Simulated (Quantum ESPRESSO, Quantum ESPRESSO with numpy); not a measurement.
# Cu2O (Cuprite): Seebeck coefficient, 300 K against p-type doping, fitted and tested on a withheld row

The database entry behind the starting cell differs from later determinations by our own check (0.1 to 0.3 % short, probably kX units), so it need not match the best structure at ambient conditions.

System: Cu2O (Cuprite), 4 Cu and 2 O in the cell, space group Pn-3m. Cell as run: a = 4.260, b = 4.260, c = 4.260 Å, angles 90.0, 90.0, 90.0°, 6 atoms. From the study “Cu2O (Cuprite): band edges, effective masses and transport”.

Method: DFT PBEsol, scalar-relativistic, plane waves, PseudoDojo norm-conserving pseudopotentials (Quantum ESPRESSO 7.5). Settings shared by all rows: cutoff 92 Ry. Semilocal functionals usually give gaps that are too small, and light masses that are too light along with them. Without spin–orbit coupling the valence top is threefold; the coupling would split off one band and change the heavy-hole masses.

Mean of the diagonal.

The table, with one value held back:

```
p-type doping (cm⁻³)  Seebeck coefficient, 300 K (μV/K)
            1.000e17                              826.5
            1.000e18                              649.3
            3.000e18                              554.9
            1.000e19                              451.6
            3.000e19                                  ?
            1.000e20                              258.1
            3.000e20                              173.8
            1.000e21                               97.9
```

In doubt: a PseudoDojo file used here is known to give poor structures and forces, which bears on pressures, cells, forces and phonons.

Q: Choose a law, fit it, and give the withheld Seebeck coefficient, 300 K (p-type doping = 3.000e19 cm⁻³).

**Law.** For a non-degenerate semiconductor the Seebeck coefficient moves by (k/e) ln 10 = 198 μV/K for each decade of carriers, a straight line in log10 n. Only rows with |S| over 200 μV/K (a picked bound, near the onset of degeneracy) and past any maximum of |S| are used. In symbols, S = c0 + c1 log10 n, with Seebeck coefficient, 300 K in μV/K.

**Fit.** Least squares on 5 rows: the means are 18.4954 for log10 n and 548.08 for the value; the sums about the means are Sxx = 5.00042 and Sxy = -951.607. So c1 = Sxy/Sxx = -190.305 and c0 = 548.08 − c1 × 18.4954 = 4067.85.

```
p-type doping (cm⁻³)  log10 n  computed     fit  computed − fit
            1.000e17       17     826.5  832.66           -6.16
            1.000e18       18     649.3  642.36            6.94
            3.000e18   18.477     554.9  551.58            3.32
            1.000e19       19     451.6  452.05           -0.45
            1.000e20       20     258.1  261.75           -3.65
```

The slope is -190 μV/K a decade, 96 % of the non-degenerate 198.

**Prediction.** At p-type doping = 3.000e19 cm⁻³, log10 n = 19.477, so the law predicts 361.28 μV/K. The computed value is 358.0 μV/K, 3.28 below the prediction (0.9 % of it). The row lies between fitted rows, so this is an interpolation. The miss is smaller than the rms residual of the fit, 4.71.

Measured cost of this study's runs, whether or not they are used above (Quantum ESPRESSO's pw.x, PBEsol, Cu2O, 6 atoms, cutoff 92 Ry), all on 4 MPI ranks of Arm Neoverse N1, shared host:

| run | k-mesh | dense mesh | wall time |
| --- | --- | --- | --- |
| SCF | 4×4×4 | – | 37 s |
| SCF | 8×8×8 | – | 2.4 min |
| states at fixed density | 12×12×12 | 12×12×12 | 2.1 min |
| bands at fixed density | – | – | 4.4 min |

Each time is that of one step. Some steps read the files of earlier runs, which need not all be listed here.

[Launcher and loader lines and one remark on files are left out of these logs.]

[Logs are printed without paths, hosts, clocks, repeated set-up lines and the standing remarks that a program may print on its own settings, such as how far it seeks lower states.]

[Hosts, paths, dates, database ids (printed as entryN), source tags and the programs' standing remarks are cut or masked in the printed files.]
